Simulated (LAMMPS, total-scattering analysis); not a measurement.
**A molecular-dynamics model of Mg34Si66 and its diffraction**

The run below follows Mg34Si66 down in temperature and asks what total scattering would show at each stop.

Method: classical molecular dynamics (LAMMPS) with the MEAM Al-Si-Mg-Cu-Fe potential (Jelinek et al., Phys. Rev. B 85, 245102 (2012)). Composition: Mg 34.2, Si 65.8 atom %; 400 atoms.

## The run

The step of 2 fs has to resolve the fastest vibration, that of the lightest atoms and stiffest bonds. The random start is relaxed with capped moves and melted at fixed volume, so that it is forgotten as far as a few ps allow.

Contents of in.lmp:

```
# melt and quench of Mg34Si66
units metal
atom_style atomic
boundary p p p
region box block 0 20.1779 0 20.1779 0 20.1779
create_box 2 box
mass 1 24.3050   # Mg
mass 2 28.0850   # Si
create_atoms 1 random 137 752 NULL overlap 1.97 maxtry 2000
create_atoms 2 random 263 759 NULL overlap 1.97 maxtry 2000
pair_style meam
pair_coeff * * library.meam AlS SiS MgS CuS FeS AlSiMgCuFe.meam MgS SiS
neigh_modify delay 0 every 1 check yes
thermo_style custom step time temp pe press density
thermo_modify norm yes
timestep 0.002
thermo 100
minimize 1e-4 1e-4 200 2000
reset_timestep 0
velocity all create 2280 753 mom yes dist gaussian
fix lim all nve/limit 0.05
fix lan all langevin 2280 2280 0.2 754 zero yes
thermo 500
run 1000 post no
unfix lim
unfix lan
thermo 1333
fix md all nvt temp 2280 2280 0.2
run 4000 post no
unfix md
thermo 230
fix md all npt temp 2280 1820 0.2 iso 0 0 2
run 1150 post no
unfix md
thermo 1250
fix md all npt temp 1820 1820 0.2 iso 0 0 2
run 2500 post no
unfix md
print "== production at 1820 K"
dump d all custom 200 s0.traj id type xu yu zu
dump_modify d sort id format float %.3f
thermo 100
fix md all npt temp 1820 1820 0.2 iso 0 0 2
run 4000 post no
unfix md
undump d
[... 1 more blocks of the same form, at 1050 K ...]
thermo 375
fix md all npt temp 1050 300 0.2 iso 0 0 2
run 1875 post no
unfix md
thermo 1250
fix md all npt temp 300 300 0.2 iso 0 0 2
run 2500 post no
unfix md
print "== production at 300 K"
dump d all custom 200 s2.traj id type xu yu zu
dump_modify d sort id format float %.3f
thermo 100
fix md all npt temp 300 300 0.2 iso 0 0 2
run 4000 post no
unfix md
undump d
```

```console
$ lmp -in in.lmp -log none -nocite
```

```text
[a thinned log: between the lines shown up to 5 are left out unmarked, longer gaps are marked]
LAMMPS (22 Jul 2025 - Update 4)
Created orthogonal box = (0 0 0) to (20.1779 20.1779 20.1779)
Created 137 atoms
Created 263 atoms
   Step          Time           Temp          PotEng         Press         Density
         0   0              0             -1.3901736      399538.29      2.1660586
        55   0.11           0             -3.1643067      23052.962      2.1660586
Loop time of 0.216074 s on 1 MPI rank(s) for 55 steps with 400 atoms
Minimization stats:
  Stopping criterion = energy tolerance
  Energy initial, next-to-last, final =
     -1.39017360852944  -3.16417714618004  -3.16430665779435
  Force two-norm initial, final = 229.60599 8.3621631
  Iterations, force evaluations = 55 81
       500   1              2080.0928     -3.0198896      51353.274      2.1660586
[... 7 lines left out ...]
      5000   10             2078.566      -2.989221       56382.568      2.1660586
[... 7 lines left out ...]
      5980   11.96          1902.6713     -2.9326868      156.28728      1.760947
[... 8 lines left out ...]
== production at 1820 K (one thermo line in eight is kept)
[... 6 lines left out ...]
     12600   25.2           1965.0774     -2.9462672      4907.3225      1.8230101
[... 7 lines left out ...]
     14245   28.49          1262.5981     -3.1122646      8008.1071      2.009799
[... 8 lines left out ...]
== production at 1050 K (one thermo line in eight is kept)
[... 6 lines left out ...]
     21000   42             1034.6229     -3.2113082     -844.53678      2.101843
[... 7 lines left out ...]
     22875   45.75          395.27457     -3.3298989      1647.4022      2.1504223
[... 6 lines left out ...]
     25450   50.9           311.91901     -3.3450889     -156.0876       2.1490076
Loop time of 7.73628 s on 1 MPI rank(s) for 2500 steps with 400 atoms
== production at 300 K (one thermo line in eight is kept)
   Step          Time           Temp          PotEng         Press         Density
     25450   50.9           311.91901     -3.3450889     -156.0876       2.1490076
     26200   52.4           313.32407     -3.3445349      2419.7306      2.1622041
     27000   54             326.87603     -3.3425991      979.98395      2.1544372
     27800   55.6           278.69031     -3.3420552      1887.3045      2.1626203
     28600   57.2           306.11673     -3.3417461      1013.4572      2.1520204
     29400   58.8           313.07246     -3.3428854      43.502891      2.1614297
Loop time of 12.4667 s on 1 MPI rank(s) for 4000 steps with 400 atoms
```

Run time: 83 s on 1 thread of AMD EPYC 7R43 64-Core Processor (Zen 3), on a shared host, peak memory 0.1 GiB.

## Analysis

The totals are in Faber–Ziman form. Below 4 Å⁻¹ the partials are summed on the cell's own reciprocal vectors (from 0.29 Å⁻¹) and folded with a Gaussian of σ = 0.07 Å⁻¹; above it they are transforms of g(r) out to 10.6 Å, tapered over the last 40 %. X-rays take neutral-atom form factors, neutrons coherent lengths (Mg 5.375, Si 4.15071 fm). G(r) = 4πrρ₀[g(r) − 1] carries the resolution of a Lorch-windowed transform up to 20 Å⁻¹. The patterns are simulated, not measured. The potential was fitted to crystals; liquid densities are rough. Each stop is averaged over 20 frames.

| T (K) | state | density (g/cm³) | first clear X-ray maximum (Å⁻¹) | its height (X-ray) | first clear neutron maximum (Å⁻¹) | its height (neutron) | Si–Si (Å) | Si around Si | Mg–Si (Å) | held | D over the elements, rough (10⁻⁹ m²/s) |
| --- | --- | --- | --- | --- | --- | --- | --- | --- | --- | --- | --- |
| 1820 | liquid | 1.819 | 2.70 | 1.48 | 2.70 | 1.46 | 2.55 | 4.21 | 2.88 | pressure | 9.6 to 10 |
| 1050 | liquid | 2.071 | 2.77 | 1.81 | 2.79 | 1.80 | 2.69 | 5.86 | 2.85 | pressure | 0.91 to 1.1 |
| 300 | rigid | 2.158 | 2.76 | 2.01 | 2.76 | 2.01 | 2.76 | 4.38 | 2.85 | pressure | - |

neutron S(Q):

```csv
Q (Å⁻¹),1820 K,1050 K,300 K
0.8,0.11,0.03,0.01
1.1,0.13,0.05,0.04
1.4,0.19,0.09,0.05
1.7,0.43,0.30,0.23
2.0,0.77,0.62,0.57
2.3,1.14,1.00,0.96
2.6,1.44,1.64,1.70
2.9,1.37,1.70,1.91
3.2,1.08,1.07,1.07
3.5,0.88,0.70,0.62
3.8,0.77,0.63,0.56
4.1,0.82,0.73,0.66
4.4,0.94,0.97,0.93
4.7,1.08,1.21,1.28
5.0,1.13,1.25,1.36
5.3,1.09,1.11,1.15
5.6,1.02,0.97,0.93
5.9,0.95,0.88,0.82
6.2,0.93,0.86,0.79
6.5,0.95,0.93,0.89
6.8,0.99,1.04,1.08
7.1,1.02,1.10,1.17
7.4,1.04,1.08,1.12
7.7,1.02,1.02,1.02
8.0,1.01,0.97,0.93
8.3,0.99,0.95,0.89
8.6,0.99,0.96,0.92
8.9,0.99,1.00,1.00
```

At 300 K the maxima of S(Q), Q in Å⁻¹ (height), are X-ray: 2.76 (2.01), 4.93 (1.39), 7.16 (1.17), 9.45 (1.08); neutron: 2.76 (2.01), 4.92 (1.38), 7.13 (1.17), 9.40 (1.09). Its shells:

| pair | first peak (Å) | g there | first minimum (Å) | g there | neighbours | X-ray weight (f = Z) | neutron weight |
| --- | --- | --- | --- | --- | --- | --- | --- |
| Si–Si | 2.76 | 2.9 | 3.28 | 0.64 | 4.4 | 0.48 | 0.36 |
| Mg–Si | 2.85 | 5.7 | 3.46 | 0.32 | 7.4 Si per Mg, 3.9 Mg per Si | 0.43 | 0.48 |
| Mg–Mg | 3.44 | 1.4 | 3.84 | 0.75 | 2.1 | 0.10 | 0.16 |

Bonded neighbours (only these pairs count: cutoffs Mg–Mg 3.84 Å, Mg–Si 3.46 Å, Si–Si 3.28 Å): Mg: 7 2.7 %, 8 14 %, 9 31 %, 10 32 %, 11 17 %, 12 2.6 %; Si: 6 3.1 %, 7 21 %, 8 37 %, 9 28 %, 10 9.5 %, 11 1.4 %. For Mg–Mg, Mg–Si and Si–Si g doesn't fall to zero at the cutoff, so those shares hang on where it is put.

The tapered transform alone would put 1.96 at the neutron maximum of 2.76 Å⁻¹, where the reciprocal vectors give 2.01; the two routes agree.

**Reading.** From 1820 to 300 K the sample goes from a liquid to rigid on the time of the run, and the density goes from 1.819 to 2.158 g/cm³. The first Si–Si shell holds 4.4 Si at 2.76 Å, with no empty gap behind it. The first Mg–Si shell holds 7.4 Si at 2.85 Å. In Bhatia–Thornton form S_CC/(c₁c₂) peaks at 1.70 Å⁻¹ with 2.44, the mark of chemical order: unlike neighbours are preferred. 8.7 neighbours are too few for dense packing (12 or so) and too many for a covalent network: with the low main peak of S(Q) (height 2.01) this points to surviving directional bonding, though the count itself follows the cutoff. The quench is many orders of magnitude faster than melt spinning, so the glass is little relaxed, and a real sample of this composition would mostly crystallise.

[Logs are printed without paths, hosts, clocks, repeated set-up lines and the standing remarks that a program may print on its own settings, such as how far it seeks lower states.]
